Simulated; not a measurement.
# Charge state 0 of Sn_Si in SiC (F-43m), part 2 of 2

Aim: the structure, spin and electronic states of Sn_Si in SiC (F-43m) with charge 0. The model is a cell of 54 host atoms with 1 Si taken out and 1 Sn put in.

Plane-wave PAW DFT, r2SCAN; relaxation and single points of a defect supercell.

So far: The structure; Geometry, r2SCAN.

### 3. Levels and charges at this geometry

Level of this step: plane-wave PAW DFT, r2SCAN; single point of a neutral defect supercell on the structure relaxed with r2SCAN; PAW set soft_1.

This run also reports how far each state near the gap is spread.

Input file q0.point/input.yaml:

```yaml
crystal:
  checkpoint: "../q0.relax.run"
  host: checkpoint
basis:
  ecutwfc: 500
  xc_grid: 2
hamiltonian:
  xc: r2scan
  pseudopotentials: { kind: paw, paw: { folder: soft_1 } }
kpoints:
  mp_grid: { grid: [2, 2, 2], shift: [0.5, 0.5, 0.5] }
scf:
  occupations: { method: fixed }
  max_iter: 80
output:
  forces: true
  eigenvalues: true
  charged_corrections:
    epsilon: 7.06
    static_epsilon: 10.43
    defect_position: [0.333333, 0.666667, 0.666667]
  eigenstates: { localisation: true }
  populations: true
  band_densities: [{ bands: [v1, v1] }, { bands: [c1, c1] }]
  write_density: true
  write_potential: true
  volumetric_format: npy
  elf: true
checkpoint:
  read: "../q0.relax.run"
  write: "../q0.point.run"
  compress: false
  write_wavefunctions: false
  write_every: 100000
```

Run with:

```bash
$ dft run input.yaml --threads 4 --pin off --max-ram 7536MiB --backend cpu --events-out ev --progress --plain --runs-dir out
```

Numbers of over 12 decimals in the logs are rounded to 6 here.

What it wrote:

```text
[...]
Warning: at least one further symmetry operation maps every atom of the structure, as the run holds it, onto an atom to within 3.68e-5 (fractional), and is not used: no operation is sought that the atoms, as the run holds them, miss by more than 2.00e-5, [...]
crystal.checkpoint: the structure is that of <dir>, a `relax` run, at its step 4: its result, under r2scan at a charge of 0 e; 54 atoms read, 0 with a starting moment; crystal.structure_sha256 for this input is
[...]
Crystal: 54 atoms, lattice volume = 558.142 Å³
Basis set: ecut = 500 eV, 14163 PW (Γ), exchange–correlation on 144×144×144 points (8 copies of the dense FFT grid, shifted against one another)
Bands: 167, of which v1, the nominal top of the filled ones, is band 113 counted from 1 (112 counted from 0)
Symmetry: 1 space group operations
[...]
k-points: 4 of 8 (time reversal used)
[...]
SCF iter   1: F=—  HF=-29462.294487 eV  |F-HF|=—  |Δ(HF+E_count)|=         —  Δρ=1.14e-6  dr2=6.23e-9  dr2_τ=3.37e-10  ethr=8.74e-12  ⟨swp⟩=3.0  Hψ=1575  notcnv=0
[...]
SCF iter   2: F=-29462.294487 eV  HF=-29462.294487 eV  |F-HF|=1.42e-9  |Δ(HF+E_count)|=   2.27e-9  Δρ=7.09e-7  dr2=2.40e-9  dr2_τ=4.81e-11  ethr=2.76e-12  ⟨swp⟩=7.8  Hψ=3231  notcnv=0
SCF 1 converged in 2 iterations: F = -29462.294487 eV  dr2 = 2.40e-9
[...]
SCF converged after 2 iterations
Free energy (F): -29462.294487 eV
[...]
Internal energy: -29462.294487 eV  (E = F + TS)
E sigma→0 (E₀):  -29462.294487 eV
Fermi energy:    9.678015 eV
[...]
--- Forces (eV/Å), atoms counted from 1 ---
  atom   1  Si    -0.00324195    -0.00094700    -0.00060239
  atom   2  C      0.00089777     0.00240764     0.00188337
  [... 2 atoms left out ...]
  atom   5  Si     0.00007131    -0.00188884    -0.00143462
  [... 12 atoms left out ...]
  atom  18  C     -0.00592086    -0.00097653    -0.00259342
  [... 2 atoms left out ...]
  atom  21  Si    -0.00259878    -0.00047691     0.00146391
  [... 1 atom left out ...]
  atom  23  Si     0.00023107     0.00131866     0.00167170
  [... 6 atoms left out ...]
  atom  30  C      0.00116905    -0.00781342     0.00015953
  [... 2 atoms left out ...]
  atom  33  Si    -0.00249481    -0.00362154     0.00234491
  atom  34  C     -0.00074743     0.00030559    -0.00872393
  atom  35  Sn     0.00061518     0.00120423     0.00030358
  atom  36  C      0.00269101     0.00378386     0.00531680
  [... 14 atoms left out ...]
  atom  51  Si    -0.00214845    -0.00254997     0.00229790
  [... 3 atoms left out ...]
  max |Σ_I F_I| component: 3.70e-3 eV/Å
--- Band table (eV) ---
[...]
[... further k-points left out ...]
--- Löwdin populations: 54 sites ---
  site symbol       q [e]
     0     Si      2.9503
     1      C      4.9705
  [... 2 atoms left out ...]
     4     Si      2.9411
  [... 12 atoms left out ...]
    17      C      5.0246
  [... 2 atoms left out ...]
    20     Si      2.9411
  [... 1 atom left out ...]
    22     Si      2.9410
  [... 6 atoms left out ...]
    29      C      5.0245
  [... 2 atoms left out ...]
    32     Si      2.9411
    33      C      5.0245
    34     Sn     12.7617
    35      C      5.0238
  [... 14 atoms left out ...]
    50     Si      2.9411
  [... 3 atoms left out ...]
  spilling = 0.009604 (of n_electrons = 226.000000)
--- Band densities, each state counted as filled ---
  window                                       electrons  max residual (eV)  cut levels
  bands: [v1, v1]                               2.000000             2.6e-9           1
  bands: [c1, c1]                               2.000000             4.6e-5           0
```

Run time: 25 s. Hardware: 4 threads of Arm Neoverse V1, shared host; peak memory 2.5 GiB.

From eigenstates.tsv, first k-point; energies on the run's zero. The participation number counts the atoms that a state is spread over, of 54; bands count from 0.

| spin | band | energy (eV) | occupation | participation | largest share on | share |
| --- | --- | --- | --- | --- | --- | --- |
| both | 107 | 8.920 | 2.00 | 32.9 | C12 | 0.07 |
| both | 108 | 9.054 | 2.00 | 22.8 | C36 | 0.13 |
| both | 109 | 9.189 | 2.00 | 28.9 | C18 | 0.10 |
| both | 110 | 9.189 | 2.00 | 28.9 | C34 | 0.09 |
| both | 111 | 9.678 | 2.00 | 29.3 | C18 | 0.09 |
| both | 112 | 9.678 | 2.00 | 29.3 | C34 | 0.09 |
| both | 113 | 12.524 | 0.00 | 50.0 | Si37 | 0.03 |
| both | 114 | 12.570 | 0.00 | 49.9 | Si9 | 0.03 |
| both | 115 | 12.571 | 0.00 | 49.9 | Si9 | 0.03 |
| both | 116 | 13.294 | 0.00 | 50.1 | Si17 | 0.03 |
| both | 117 | 13.333 | 0.00 | 50.6 | Si23 | 0.03 |

Under r2SCAN at the first k-point of a 2×2×2 shifted mesh, the highest filled state is spread over 29 of 54 atoms, and the lowest empty one, 2.85 eV above it, is spread over 50 of 54 atoms.

Valence electrons by atom (Löwdin), nearest atoms first, with the excess over far atoms of the same element, which can also hold differences between inequivalent host sites (the log counts sites from 0):

| atom | distance from the centre (Å) | electrons | excess |
| --- | --- | --- | --- |
| Sn35 | 0.01 | 12.762 | - |
| C34 | 2.06 | 5.025 | 0.048 |
| C18 | 2.07 | 5.025 | 0.048 |
| C36 | 2.07 | 5.024 | 0.047 |
| C30 | 2.08 | 5.025 | 0.048 |
| Si21 | 3.10 | 2.941 | -0.006 |
| Si23 | 3.10 | 2.941 | -0.006 |
| Si5 | 3.10 | 2.941 | -0.006 |

Smooth density of the highest filled band in the ac plane at fractional y = 0.667, through the centre, with atoms of Si and Sn within 0.45 Å of it.

Ten steps, logarithmic in the rise over the least value, from '0' (0.00 × 1e-2 Å⁻³) to '9' (2.60 × 1e-2 Å⁻³), each cell a mean:
```
43223443343334442332345543
77532222467532113565322236
88754322478764214677642146
88876543368886424678764236
68998765336888643578887435
45899876523688863346898743
23689867750367874222588863
22468866875335664221367763
33345655787642343332134542
56422333566653113555311223
67642124678875323566531014
67764224689986423577753113
46776433579997532357875312
24677653357998752235787531
11367764233688874223577652
21246665322478875322356652
32123443343356664443123432
55421113576433333677421113
67642113688752114788742014
67764212579875214799864213
46876531358987523579986522
24687653124788742346898752
22367764212578763213699873
32235664223466764223578874
```
Columns run along a (9.2 Å), rows up along c (9.2 Å). Atoms in or near the plane, at fractional coordinates: Si at (0.00, 0.00), Si at (0.00, 0.33), Si at (0.00, 0.67), Si at (0.33, 0.00), Si at (0.33, 0.33), Sn at (0.33, 0.67), Si at (0.67, 0.00), Si at (0.67, 0.33), Si at (0.67, 0.67).

Smooth density of the lowest empty band in the ac plane at fractional y = 0.667, through the centre, with atoms of Si and Sn within 0.45 Å of it.

Ten steps, logarithmic in the rise over the least value, from '_' (0.91 × 1e-3 Å⁻³) to '@' (9.20 × 1e-3 Å⁻³), each cell a mean:
```
--##%%@@%%@@@@@@%%==++##%%%%%%@@%%**==##%%%%%%%%%%##
++**%%@@@@@@@@@@@@##==##%%%%%%@@@@%%**##%%%%%%%%%%##
**++##%%%%@@@@%%%%##++++##%%%%%%%%%%##**##%%%%%%%%##
**++**####%%%%%%####**++**##%%%%%%####**####%%%%####
****####************####****##%%%%##******######%%##
++++****++::::::::--**%%##**++**##**++++****++**####
----++****==++##%%**==**##**++++++====******++++==++
..**##%%####**%%@@@@**--**####%%**--++##%%%%%%%%##==
==**@@@@@@@@%%##%%@@##..**##%%@@@@**++%%@@@@@@@@@@%%
##++%%@@@@@@@@%%####**::**%%%%@@@@%%++##@@@@@@@@@@@@
##==**%%@@@@@@@@%%**::::**%%%%@@@@%%**++%%@@@@@@@@@@
##++++##%%@@@@@@%%##++==**##%%@@@@%%**++**%%%%@@%%%%
**++++**##%%@@@@@@##****####%%@@@@%%**++**####%%%%%%
**==++++++**%%@@%%##****######%%@@%%**==++**++**####
--::==++++====**##++--++****++**##**----++**++++==++
::--++**######**--..==++******++==::::**##########==
====####%%%%@@@@##--++############++==%%@@@@@@@@@@%%
##==##%%%%@@@@@@@@**++##%%%%%%%%%%##==##@@@@@@@@@@@@
##++++##%%@@@@@@@@##==**##%%%%%%%%##++**%%@@@@@@@@@@
##**++##%%@@@@@@@@##++**##%%%%%%%%##**++##%%@@@@@@@@
##******##%%@@@@@@%%****####%%%%%%####****##%%@@@@@@
##++++++++**%%@@@@%%********##%%%%######******%%@@@@
==__==****++++**##**==++****************##**++==****
__++######%%##**==::==**####%%##++--==########**++--
```
Columns run along a (9.2 Å), rows up along c (9.2 Å). Atoms in or near the plane, at fractional coordinates: Si at (0.00, 0.00), Si at (0.00, 0.33), Si at (0.00, 0.67), Si at (0.33, 0.00), Si at (0.33, 0.33), Sn at (0.33, 0.67), Si at (0.67, 0.00), Si at (0.67, 0.33), Si at (0.67, 0.67).

Valence density in the ac plane at fractional y = 0.667, through the centre, with atoms of Si and Sn within 0.45 Å of it. It is the smooth field of the valence electrons, not physical close to the nuclei.

Values in units of 1e0 e/Å³, 13 rows by 16 columns, each cell a mean:
```
0.3 0.3 0.2 0.2 0.2 0.3 0.3 0.3 0.2 0.2 0.3 0.3 0.3 0.2 0.2 0.3
0.6 0.6 0.3 0.1 0.2 0.4 0.7 0.5 0.2 0.1 0.3 0.6 0.6 0.2 0.1 0.3
0.6 0.9 0.6 0.4 0.5 0.5 0.7 0.8 0.6 0.3 0.3 0.7 0.9 0.6 0.3 0.3
0.5 0.7 0.6 0.7 4.1 5.5 1.5 0.6 0.6 0.5 0.3 0.5 0.8 0.7 0.6 0.3
0.2 0.3 0.3 0.3 2.8 8.8 4.8 0.6 0.3 0.3 0.2 0.2 0.4 0.3 0.3 0.2
0.5 0.5 0.2 0.1 0.3 1.2 1.5 0.5 0.1 0.1 0.3 0.6 0.4 0.2 0.1 0.2
0.5 0.9 0.6 0.3 0.2 0.3 0.6 0.6 0.3 0.2 0.3 0.7 0.8 0.5 0.2 0.2
0.5 0.8 0.9 0.6 0.3 0.4 0.7 0.9 0.7 0.4 0.3 0.6 0.9 0.8 0.5 0.3
0.2 0.4 0.4 0.4 0.3 0.2 0.4 0.5 0.5 0.4 0.2 0.3 0.5 0.4 0.4 0.2
0.4 0.4 0.2 0.1 0.2 0.4 0.4 0.3 0.2 0.2 0.3 0.4 0.3 0.2 0.1 0.3
0.5 0.8 0.4 0.2 0.2 0.4 0.8 0.6 0.2 0.1 0.3 0.7 0.7 0.3 0.1 0.2
0.6 0.9 0.9 0.5 0.3 0.4 0.8 0.9 0.6 0.4 0.3 0.7 1.0 0.8 0.5 0.3
0.3 0.6 0.6 0.6 0.3 0.2 0.5 0.6 0.6 0.5 0.2 0.4 0.6 0.6 0.5 0.2
```
Columns run along a (9.2 Å), rows up along c (9.2 Å). Atoms in or near the plane, at fractional coordinates: Si at (0.00, 0.00), Si at (0.00, 0.33), Si at (0.00, 0.67), Si at (0.33, 0.00), Si at (0.33, 0.33), Sn at (0.33, 0.67), Si at (0.67, 0.00), Si at (0.67, 0.33), Si at (0.67, 0.67).

From the caveats of place-levels on the r2SCAN run of this state at a 2×2×2 shifted mesh, each cut to its opening words:

- charge 0: its alignment with the host at atomic sites is doubtful: the mean over the far sites moves by +0.1713 eV from their farther parts to their nearer, more than [...]

### 4. Results

- charge: 0
- total moment: none, the run has no spin polarisation
- energy gained in the first finished relaxation of this state as set up: 4.09 eV, from the randomly displaced start
- largest displacement from the ideal sites: 0.18 Å
- neighbours of Sn35: C 2.07, C 2.07, C 2.07, C 2.07, Si 3.11, Si 3.11, Si 3.11, Si 3.11, Si 3.11, Si 3.11, Si 3.11, Si 3.11, Si 3.11, Si 3.11 Å
- move of Sn35 off its site: 0.00 Å
- highest filled state at the first k-point: spread over 29 of 54 atoms
- lowest empty state at the first k-point: 2.85 eV above it, spread over 50 of 54 atoms

In words: At charge 0 the cell relaxes by 4.09 eV from its start (a figure that depends in part on that start) in its first finished relaxation; after the last one (r2SCAN) atoms stand up to 0.18 Å from the ideal sites; at the first k-point the highest filled state is spread over 29 of 54 atoms and the lowest empty one lies 2.85 eV above it. place-levels (r2SCAN) holds charge 0 at 0 μB, and puts (+1/0) at -0.03 eV (with band filling) and (0/−1) at 1.76 eV (with band filling) above the valence top, with a gap of 1.71 eV. The energy fell by 4.087 eV from the randomly displaced start; against the sites as typed, C36 ends farthest off, by 0.18 Å, once the mean shift is taken out. Limits: r2SCAN makes the gap too small and tends to spread out bound carriers; spin–orbit coupling, which can matter with heavy atoms, is left out.

[Logs are printed without paths, hosts, clocks, repeated set-up lines and the standing remarks that a program may print on its own settings, such as how far it seeks lower states.]

[Hosts, paths, dates, database ids (printed as entryN), source tags and the programs' standing remarks are cut or masked in the printed files.]

[A defect's name tells the site on which it was built; relaxed atoms can leave that site.]

[For some hosts the program warned that the k-mesh of the response run may be too coarse for force constants and the static dielectric constant; such warnings are not shown here.]
